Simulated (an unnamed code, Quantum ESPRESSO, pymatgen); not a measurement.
# SiO2 (Cristobalite): relaxed cells against the measured structure

A determination of SiO2 (Cristobalite) (doi:10.1063/1.334545, 1985; from the Crystallography Open Database) has the symmetry P4_12_12 by its coordinates and, in the standard setting, a = 4.9709 Å, c = 6.9278 Å, at 296 K. Of 3 other database entries left by a screen for date, conditions and known doubts (one for each paper, copies merged, outliers from papers on other subjects dropped), 2 agree within 0.3 % on the edges; their volumes differ by 0.0 to +0.7 %. The database also has entries of this formula in P4_2/mnm, P3_221 and C2/c, which weren't examined. The calculations give a static lattice, without the thermal and zero-point expansion that the measured cell holds, so a cell somewhat smaller than measured can be the better one. How near does each level of theory come, and at what cost?

Calculated with the unnamed code; plane-wave DFT, scalar-relativistic, without spin-orbit coupling; levels PBE, PBE-D4 and r2SCAN-D4, program as each step says.

## (1) The structure

The structure is tetragonal, space group P4_12_12 (No. 92). Conventional cell: a = 4.971 Å, b = 4.971 Å, c = 6.928 Å, α = 90.00°, β = 90.00°, γ = 90.00°. Nearest to Si lie 4 O at 1.60 to 1.61 Å. Nearest to O lie 2 Si at 1.60 to 1.61 Å. Farther neighbours and most contacts between anions are not listed.

## (2) PBE, the base run

The work starts with PBE at the base settings of this series. The cutoff is 420 eV.

input.yaml reads:

```yaml
crystal:
  lattice:
    - [4.9709, 0.0, 0.0]
    - [0.0, 4.9709, 0.0]
    - [0.0, 0.0, 6.9278]
  atoms:
    - { symbol: Si, position: [0.3005, 0.3005, 0.0] }
    - { symbol: Si, position: [0.1995, 0.8005, 0.25] }
    - { symbol: Si, position: [0.6995, 0.6995, 0.5] }
    - { symbol: Si, position: [0.8005, 0.1995, 0.75] }
    - { symbol: O, position: [0.2392, 0.1037, 0.1786] }
    - { symbol: O, position: [0.3963, 0.7392, 0.4286] }
    - { symbol: O, position: [0.7608, 0.8963, 0.6786] }
    - { symbol: O, position: [0.6037, 0.2608, 0.9286] }
    - { symbol: O, position: [0.7392, 0.3963, 0.5714] }
    - { symbol: O, position: [0.8963, 0.7608, 0.3214] }
    - { symbol: O, position: [0.2608, 0.6037, 0.0714] }
    - { symbol: O, position: [0.1037, 0.2392, 0.8214] }
kpoints:
  mp_grid: { grid: [6, 6, 4] }
scf:
  occupations: { method: fermi_dirac, width: 0.05 }
hamiltonian:
  xc: pbe
  pseudopotentials: { kind: paw, paw: { folder: soft_1 } }
relax:
  f_tol: 0.01
  max_steps: 60
  cell: { stress_tol: 0.02 }
output:
  forces: true
  stress: true
  write_density: true
  write_potential: true
  elf: true
  volumetric_format: npy
```

Run with:

```console
dft run input.yaml --threads 4 --pin off --max-ram 8192MiB --backend cpu --events-out ev --progress --plain --runs-dir out
```

Numbers of over 12 decimals in the logs are rounded to 6 here.

Output:

```text
Engine: dft, x86_64-unknown-linux-gnu
Pseudopotentials: kind: paw
Pseudopotential: Si, paw, valence charge 4, recommended cutoff 420 eV (normal), soft_1/Si.paw
Pseudopotential: O, paw, valence charge 6, recommended cutoff 420 eV (normal), soft_1/O.paw
Functional definition: PBE
  parameter kappa = 0.804
  parameter beta = 0.066725
  exchange = pbe_x(kappa = kappa, mu = beta*pi^2/3)
  correlation = pbe_c(beta = beta)
Crystal: 12 atoms, lattice volume = 171.185 Å³
Basis set: ecut = 420 eV, 3363 PW (Γ), exchange–correlation on 72×72×96 points (8 copies of the dense FFT grid, shifted against one another)
Bands: 44, of which v1, the nominal top of the filled ones, is band 32 counted from 1 (31 counted from 0)
Symmetry: 8 space group operations
Space group: P41212 (ITA 92), of the structure as read, at distance tolerance 5.6e-5 Å
k-points: 30 of 144 (time reversal used)
Non-local potential: Si, projectors of the file, l = 0: 2, l = 1: 2, l = 2: 1
Non-local potential: O, projectors of the file, l = 0: 2, l = 1: 2, l = 2: 1
PAW form: soft (Blöchl's): semilocal exchange-correlation on the pseudo side does not see the compensation charge
PAW one-centre angular grid: Si, 110 points (default); XC on 64 Gauss nodes
PAW one-centre angular grid: O, 110 points (default); XC on 64 Gauss nodes
Initial density: superposition of atomic densities (chi_scale 0.1, normalization cell, long waves kept (reshape's long-wave potential 0.00 eV rms))
Initial wavefunctions: pseudopotential atomic-orbital guess
Functional: x = pbe(κ = 0.804, μ = 0.219515), c = pbe(β = 0.066725)
SCF iter   1: F=—  HF=-7103.536906 eV  |F-HF|=—  |Δ(HF+E_count)|=         —  Δρ=1.29e-1  dr2=2.56e1  ethr=3.10e-3  ⟨swp⟩=6.7  Hψ=6395  notcnv=0  defer=49
preconditioner: auto → Resta (q_TF=auto, 2.316 Å⁻¹)  ε∞=2.5  [insulator: Δε(μ)=7.485 eV  Ē_g=18.256 eV  σ=0.050 eV  W_gap=1.00  n_scr=36 (ndim 8)  ℏωp=22.7 eV  f_vac=0.112  D(μ)=0.00/eV (n_scr^D=0)  ε∞_Penn≈2.5]
SCF iter   2: F=—  HF=-7096.335555 eV  |F-HF|=—  |Δ(HF+E_count)|=    7.20e0  Δρ=4.22e-2  dr2=1.30e0  ethr=3.10e-3  ⟨swp⟩=4.6  Hψ=3661  notcnv=0  defer=169
SCF iter   3: F=—  HF=-7096.228424 eV  |F-HF|=—  |Δ(HF+E_count)|=   1.07e-1  Δρ=2.08e-2  dr2=4.20e-1  ethr=2.04e-3  ⟨swp⟩=2.0  Hψ=1342  notcnv=0  defer=169
SCF iter   4: F=—  HF=-7096.235967 eV  |F-HF|=—  |Δ(HF+E_count)|=   7.54e-3  Δρ=1.57e-3  dr2=4.06e-3  ethr=6.56e-4  ⟨swp⟩=3.9  Hψ=2376  notcnv=0  defer=169
SCF iter   5: F=—  HF=-7096.241408 eV  |F-HF|=—  |Δ(HF+E_count)|=   5.44e-3  Δρ=4.44e-4  dr2=2.58e-4  ethr=6.34e-6  ⟨swp⟩=2.6  Hψ=2497  notcnv=0  defer=166
SCF iter   6: F=—  HF=-7096.241485 eV  |F-HF|=—  |Δ(HF+E_count)|=   7.71e-5  Δρ=4.81e-5  dr2=4.51e-6  ethr=4.03e-7  ⟨swp⟩=2.2  Hψ=2017  notcnv=0  defer=166
SCF iter   7: F=—  HF=-7096.241840 eV  |F-HF|=—  |Δ(HF+E_count)|=   3.56e-4  Δρ=8.30e-6  dr2=1.06e-7  ethr=7.04e-9  ⟨swp⟩=2.0  Hψ=2095  notcnv=0  defer=166
SCF iter   8: F=-7096.241841 eV  HF=-7096.241841 eV  |F-HF|=1.58e-9  |Δ(HF+E_count)|=   2.59e-7  Δρ=2.71e-6  dr2=9.25e-9  ethr=1.56e-10  ⟨swp⟩=9.9  Hψ=8860  notcnv=0
SCF 1 converged in 8 iterations: F = -7096.241841 eV  dr2 = 9.25e-9
  greatest PAW one-centre occupation: 0.862 electrons in one spin orbital (limit 2), on the O atom at site 11 (counted from 0), in its partial waves of l = 0
relax step   1: F+E_penalty+E_count = -7096.24184070 eV  Δ(F+E_penalty+E_count) = +0.000e0 eV  max|allowed force component| = 4.175e-1 eV/Å  Δτ_max = 0.0000 Å  P = +7.854 GPa  Ω = 171.185 Å³  (8 SCF iters, dr2 threshold 1.00e-7 eV, accepted)
[... from here on, the SCF cycles and remarks between the steps are left out ...]
relax step   2: F+E_penalty+E_count = -7096.36752352 eV  Δ(F+E_penalty+E_count) = -1.257e-1 eV  max|allowed force component| = 2.356e-1 eV/Å  Δτ_max = 0.0077 Å  P = +3.963 GPa  Ω = 175.318 Å³  energy of the carried Pulay correction = -8.344e-3 eV  (5 SCF iters, dr2 threshold 1.20e-6 eV, accepted)
relax step   3: F+E_penalty+E_count = -7096.41053338 eV  Δ(F+E_penalty+E_count) = -4.301e-2 eV  max|allowed force component| = 6.516e-2 eV/Å  Δτ_max = 0.0113 Å  P = +0.162 GPa  Ω = 179.993 Å³  energy of the carried Pulay correction = -1.755e-2 eV  (6 SCF iters, dr2 threshold 1.20e-6 eV, accepted)
relax step   4: F+E_penalty+E_count = -7096.41037010 eV  Δ(F+E_penalty+E_count) = +1.633e-4 eV  max|allowed force component| = 1.024e-2 eV/Å  Δτ_max = 0.0095 Å  P = +0.014 GPa  Ω = 180.501 Å³  energy of the carried Pulay correction = -1.853e-2 eV  (5 SCF iters, dr2 threshold 2.65e-7 eV, accepted)
relax step   5: F+E_penalty+E_count = -7096.41043595 eV  Δ(F+E_penalty+E_count) = -6.585e-5 eV  max|allowed force component| = 5.305e-3 eV/Å  Δτ_max = 0.0017 Å  P = +0.001 GPa  Ω = 180.509 Å³  energy of the carried Pulay correction = -1.855e-2 eV  (5 SCF iters, dr2 threshold 6.56e-9 eV, accepted)
relax step   6: F+E_penalty+E_count = -7096.41038901 eV  Δ(F+E_penalty+E_count) = +4.695e-5 eV  max|allowed force component| = 4.979e-4 eV/Å  Δτ_max = 0.0004 Å  P = -0.000 GPa  Ω = 180.535 Å³  energy of the carried Pulay correction = -1.860e-2 eV  (5 SCF iters, dr2 threshold 1.18e-9 eV, accepted)
relax step   7: F+E_penalty+E_count = -7096.43601708 eV  Δ(F+E_penalty+E_count) = -2.563e-2 eV  max|allowed force component| = 5.732e-4 eV/Å  Δτ_max = 0.0000 Å  P = +0.253 GPa  Ω = 180.535 Å³  stress off target by 2.54e-1 GPa  SCF on the basis re-selected at this cell (its energy is not comparable with the rows above)  (6 SCF iters)
relax step   8: F+E_penalty+E_count = -7096.43479325 eV  Δ(F+E_penalty+E_count) = +1.224e-3 eV  max|allowed force component| = 1.898e-3 eV/Å  Δτ_max = 0.0171 Å  P = +0.082 GPa  Ω = 182.026 Å³  energy of the carried Pulay correction = -2.936e-3 eV  (6 SCF iters, dr2 threshold 1.62e-7 eV, accepted)
relax step   9: F+E_penalty+E_count = -7096.43316064 eV  Δ(F+E_penalty+E_count) = +1.633e-3 eV  max|allowed force component| = 1.169e-2 eV/Å  Δτ_max = 0.0132 Å  P = +0.086 GPa  Ω = 182.983 Å³  energy of the carried Pulay correction = -4.905e-3 eV  (6 SCF iters, dr2 threshold 1.92e-8 eV, accepted)
relax step  10: F+E_penalty+E_count = -7096.43284688 eV  Δ(F+E_penalty+E_count) = +3.138e-4 eV  max|allowed force component| = 3.482e-4 eV/Å  Δτ_max = 0.0012 Å  P = -0.005 GPa  Ω = 183.167 Å³  energy of the carried Pulay correction = -5.289e-3 eV  (5 SCF iters, dr2 threshold 2.54e-8 eV, accepted)
relax step  11: F+E_penalty+E_count = -7096.43832988 eV  Δ(F+E_penalty+E_count) = -5.483e-3 eV  max|allowed force component| = 4.691e-4 eV/Å  Δτ_max = 0.0000 Å  P = +0.019 GPa  Ω = 183.167 Å³  stress off target by 2.19e-2 GPa  SCF on the basis re-selected at this cell (its energy is not comparable with the rows above)  (5 SCF iters)
relax step  12: F+E_penalty+E_count = -7096.43795096 eV  Δ(F+E_penalty+E_count) = +3.789e-4 eV  max|allowed force component| = 1.673e-4 eV/Å  Δτ_max = 0.0026 Å  P = +0.003 GPa  Ω = 183.378 Å³  energy of the carried Pulay correction = -4.011e-4 eV  (6 SCF iters, dr2 threshold 1.20e-9 eV, accepted)
relax step  13: F+E_penalty+E_count = -7096.43825771 eV  Δ(F+E_penalty+E_count) = -3.068e-4 eV  max|allowed force component| = 1.641e-4 eV/Å  Δτ_max = 0.0000 Å  P = +0.003 GPa  Ω = 183.378 Å³  stress off target by 4.39e-3 GPa  SCF on the basis re-selected at this cell (its energy is not comparable with the rows above)  (4 SCF iters)
basis re-selected at this cell: Δ(F+E_penalty+E_count) = -3.068e-4 eV, ΔP = +0.001 GPa vs the last step (what re-selecting the basis moved, of the pressure what is left beyond the Pulay correction that the steps carried, after the strain that the cell walked since its last selection, with what the two solves' SCF thresholds leave and, on support functions, any second-order correction that the steps lacked; it is no m [...]
SCF converged after 4 iterations
Free energy (F): -7096.438258 eV
Harris-Foulkes:  -7096.438258 eV  (|F-HF|=5.91e-11)
Internal energy: -7096.438258 eV  (E = F + TS)
E sigma→0 (E₀):  -7096.438258 eV
Fermi energy:    3.668314 eV
--- Per-component energies (eV) ---
  E_band       = -384.666140
  E_kinetic    = 1551.017504
  E_local      = -4649.143875  (includes V_loc(G=0)·N_el)
  E_nonlocal   = 505.623621
  E_hartree    = 1749.865826
  E_xc         = -802.331486
  E_vxc        = -926.959278  (∫ρ·V_xc dr)
  E_paw        = -3357.419228  (= ΣΔE_a)
  E_vpaw       = -364.942574  (= ΣTr[D̂ρ^β])
  E_aug_tail   = 0.006690  (compensation charges beyond the density's cutoff)
  E_ewald      = -2094.057311
  E_smearing   = -0.000000  (= −TS)
  E_closure    = 0.000000  (closes the sum)
  Σ components = -7096.438258   (vs F -7096.438258, Δ=0.00e0)
--- Forces (eV/Å), atoms counted from 1 ---
  atom   1  Si    -0.00013770    -0.00013770     0.00000000
  atom   2  Si     0.00013770    -0.00013770    -0.00000000
  atom   3  Si     0.00013770     0.00013770     0.00000000
  atom   4  Si    -0.00013770     0.00013770    -0.00000000
  atom   5  O      0.00011430    -0.00016408    -0.00011499
  atom   6  O      0.00016408     0.00011430    -0.00011499
  atom   7  O     -0.00011430     0.00016408    -0.00011499
  atom   8  O     -0.00016408    -0.00011430    -0.00011499
  atom   9  O      0.00011430     0.00016408     0.00011499
  atom  10  O      0.00016408    -0.00011430     0.00011499
  atom  11  O     -0.00011430    -0.00016408     0.00011499
  atom  12  O     -0.00016408     0.00011430     0.00011499
  max |Σ_I F_I| component: 6.69e-18 eV/Å
--- Stress (GPa, compression-positive) ---
        0.003022      -0.000000       0.000000
       -0.000000       0.003022       0.000000
        0.000000      -0.000000       0.004393
  P = ⅓ Tr σ = 0.0035 GPa (0.035 kbar)
--- Band table (eV; the first three rows and the last of 30) ---
  k-point 0: bands = [... 28 lower, 0.2080, 0.6178, 0.6178, 0.8716, 6.3872, 9.5556, 9.5556, 9.7588, ... 8 higher]
  k-point 1: bands = [... 28 lower, 0.2567, 0.4430, 0.5748, 0.7612, 6.7183, 8.6755, 9.7304, 9.9948, ... 8 higher]
  k-point 2: bands = [... 28 lower, 0.3760, 0.3760, 0.4822, 0.4822, 7.5783, 7.5783, 10.2127, 10.2127, ... 8 higher]
  k-point 29: bands = [... 28 lower, 0.2340, 0.2340, 0.2340, 0.2340, 9.8909, 9.8909, 9.8909, 9.8909, ... 8 higher]
--- Relaxed structure (10 steps of the walk, 10 accepted, 3 SCFs on fresh bases) ---
  F+E_penalty+E_count = -7096.43825771 eV   max|allowed force component| = 1.641e-4 eV/Å   (the final SCF, on the basis selected at the relaxed cell)
  cell:  # Å, volume = 183.3780 Å³
    - [5.082743, 0, 0.0]
    - [0.0, 5.082743, 0]
    - [0.0, 0, 7.098245]
  atoms:
    - { symbol: Si, position: [0.294047, 0.294047, 0] }
    - { symbol: Si, position: [0.205953, 0.794047, 0.25] }
    - { symbol: Si, position: [0.705953, 0.705953, 0.5] }
    - { symbol: Si, position: [0.794047, 0.205953, 0.75] }
    - { symbol: O, position: [0.241100, 0.093867, 0.174434] }
    - { symbol: O, position: [0.406133, 0.741100, 0.424434] }
    - { symbol: O, position: [0.758900, 0.906133, 0.674434] }
    - { symbol: O, position: [0.593867, 0.258900, 0.924434] }
    - { symbol: O, position: [0.741100, 0.406133, 0.575566] }
    - { symbol: O, position: [0.906133, 0.758900, 0.325566] }
    - { symbol: O, position: [0.258900, 0.593867, 0.075566] }
    - { symbol: O, position: [0.093867, 0.241100, 0.825566] }
```

The job ended after 36 s (4 threads of AMD EPYC 9B14 (Zen 4), shared host; peak memory 0.66 GiB; 2.3 min of CPU time).

The steps of the relaxation:

```csv
step,energy less that of the first step (eV),largest force component (eV/Å),pressure (GPa),volume (Å³)
1,0.0000,0.4175,7.85,171.18
2,-0.1257,0.2356,3.96,175.32
3,-0.1687,0.0652,0.16,179.99
4,-0.1685,0.0102,0.01,180.50
5,-0.1686,0.0053,0.00,180.51
6,-0.1685,0.0005,0.00,180.54
7*,-0.1942,0.0006,0.25,180.54
8,-0.1930,0.0019,0.08,182.03
9,-0.1913,0.0117,0.09,182.98
10,-0.1910,0.0003,0.00,183.17
11*,-0.1965,0.0005,0.02,183.17
12,-0.1961,0.0002,0.00,183.38
13*,-0.1964,0.0002,0.00,183.38
```

Relaxation steps marked * repeat the geometry before them on a plane-wave basis chosen anew for their cell, so energy and pressure can jump there.

The run keeps the 8 symmetry operations that it works with, so distortions that break them were not tested.

| conventional cell, symmetrised | before | after | change |
| --- | --- | --- | --- |
| a (Å) | 4.971 | 5.083 | +2.2 % |
| b (Å) | 4.971 | 5.083 | +2.2 % |
| c (Å) | 6.928 | 7.098 | +2.5 % |
| volume (Å³/atom) | 14.27 | 15.28 | +7.1 % |

The atoms that moved most (Å, as changes of fractional coordinates times the final cell):

| atom | dx | dy | dz | length |
| --- | --- | --- | --- | --- |
| O12 | -0.050 | 0.010 | 0.030 | 0.059 |
| O8 | -0.050 | -0.010 | -0.030 | 0.059 |
| O9 | 0.010 | 0.050 | 0.030 | 0.059 |
| O7 | -0.010 | 0.050 | -0.030 | 0.059 |
| O5 | 0.010 | -0.050 | -0.030 | 0.059 |
| O11 | -0.010 | -0.050 | 0.030 | 0.059 |
| O6 | 0.050 | 0.010 | -0.030 | 0.059 |
| O10 | 0.050 | -0.010 | 0.030 | 0.059 |

Conventional cell: a = 5.0827 Å (+2.25 %), c = 7.0982 Å (+2.46 %); volume 15.282 Å³ an atom.

PBE: volume error +7.1 %.

ELF in the ac plane at fractional y = 0.241, with atoms of Si and O within 0.2 Å of it. It is the smooth field of the valence electrons, not physical close to the nuclei.

Ten even steps from '_' (0.00) to '@' (0.83), each cell a mean:
```
**####==..==@@@@##@@@@==__--
@@@@@@%%--==@@%%++%%@@==::**
%%++%%@@==::##@@@@@@%%--==@@
%%++%%@@==..--##%%%%++::==@@
@@@@@@%%--__..::==--::::--%%
**%%%%**::______::------..--
..--==--______..--**##**==..
______________::++##%%##++::
______________::++##%%##++::
______________..==**##**==::
________________..--==--::__
______....________......____
__::======::________________
..==######++::______________
--**%%%%%%**--______________
--**%%@@%%##--______________
::++##%%%%**::..::--::______
__::==++++::::++####**::____
..::::..::::##@@@@@@%%--____
```
Columns run along a (5.1 Å), rows up along c (7.1 Å). Atoms in or near the plane, at fractional coordinates: Si at (0.79, 0.75), O at (0.59, 0.92), O at (0.09, 0.83).

Valence density in the ac plane at fractional y = 0.241, with atoms of Si and O within 0.2 Å of it. It is the smooth field of the valence electrons, not physical close to the nuclei.

Ten steps, logarithmic in the rise over the least value, from '_' (0.0 e/Å³) to '@' (6.9 e/Å³), each cell a mean:
```
--======--==**%%@@%%**--..::
**####++====**%%@@@@**----==
%%@@%%**==--==##%%##++====**
%%@@@@**--::::==++++==--==**
######==::....::------::--++
====--::..____..::----------
::....________..::======--::
..____________..::==++==--::
________________::--====::..
________________..::--::..__
__________________......____
____________________________
____......__________________
__..::--::..________________
..::==++==--..______________
..--==++++--::______________
..--==++++==::......________
..::--====----------..______
..::----::--==******==::__..
```
Columns run along a (5.1 Å), rows up along c (7.1 Å). Atoms in or near the plane, at fractional coordinates: Si at (0.79, 0.75), O at (0.59, 0.92), O at (0.09, 0.83).

## (3) PBE (QE, GBRV)

PBE is run once more in Quantum ESPRESSO, as an independent check.

pw.in reads:

```
&control
  calculation = 'vc-relax'
  pseudo_dir = './'
  outdir = './tmp'
  disk_io = 'none'
  tstress = .true.
  tprnfor = .true.
  forc_conv_thr = 3.89e-04
  etot_conv_thr = 1.0e-4
  nstep = 60
/
&system
  ibrav = 0
  nat = 12
  ntyp = 2
  ecutwfc = 40
  ecutrho = 240
  occupations = 'smearing'
  smearing = 'fd'
  degauss = 0.00367
/
&electrons
  conv_thr = 6.0e-08
  mixing_beta = 0.4
  electron_maxstep = 120
/
&ions
/
&cell
  press_conv_thr = 0.15
/
ATOMIC_SPECIES
  Si 28.085 si_pbe_v1.uspp.F.UPF
  O 15.999 o_pbe_v1.2.uspp.F.UPF
CELL_PARAMETERS angstrom
  4.97090000 0.00000000 0.00000000
  0.00000000 4.97090000 0.00000000
  0.00000000 0.00000000 6.92780000
ATOMIC_POSITIONS crystal
  Si 0.30050000 0.30050000 0.00000000
  Si 0.19950000 0.80050000 0.25000000
  Si 0.69950000 0.69950000 0.50000000
  Si 0.80050000 0.19950000 0.75000000
  O 0.23920000 0.10370000 0.17860000
  O 0.39630000 0.73920000 0.42860000
  O 0.76080000 0.89630000 0.67860000
  O 0.60370000 0.26080000 0.92860000
  O 0.73920000 0.39630000 0.57140000
  O 0.89630000 0.76080000 0.32140000
  O 0.26080000 0.60370000 0.07140000
  O 0.10370000 0.23920000 0.82140000
K_POINTS automatic
  6 6 4 0 0 0
```

Run with:

```console
OMP_NUM_THREADS=1 mpirun -n 4 pw.x -nk 4 -in pw.in > pw.x.log
```

Output:

```text
Program PWSCF v.7.5 starts

     This program is part of the open-source Quantum ESPRESSO suite
     for quantum simulation of materials; please cite
         "P. Giannozzi et al., J. Phys.:Condens. Matter 21 395502 (2009);
         "P. Giannozzi et al., J. Phys.:Condens. Matter 29 465901 (2017);
         "P. Giannozzi et al., J. Chem. Phys. 152 154105 (2020);
          URL
     in publications or presentations arising from this work. More details at

[...]
0.00000000   0.00000780   0.00000000            0.00        1.15        0.00
   0.00000000   0.00000000   0.00000805            0.00        0.00        1.18

     Message from routine punch:
     Nothing written, as per user request (disk_io='none')

     [... timings left out ...]
=------------------------------------------------------------------------------=
   JOB DONE.
=------------------------------------------------------------------------------=
[key lines of the parts left out:]
!    total energy              =    -298.08421872 Ry
the Fermi energy is     3.6797 ev
convergence has been achieved in  11 iterations
```

Conventional cell: a = 5.0689 Å (+1.97 %), c = 7.0693 Å (+2.04 %); volume 15.136 Å³ an atom.

PBE (QE, GBRV): volume error +6.1 %, against +7.1 % for PBE; the edges move by 0.41 % at most; the session doesn't test why, and the cutoff of that run wasn't checked.

(Part 1 of 2 ends here.)

[Logs are printed without paths, hosts, clocks, repeated set-up lines and the standing remarks that a program may print on its own settings, such as how far it seeks lower states.]

[Hosts, paths, dates, database ids (printed as entryN), source tags and the programs' standing remarks are cut or masked in the printed files.]

[Quantum ESPRESSO's closing line is left out.]
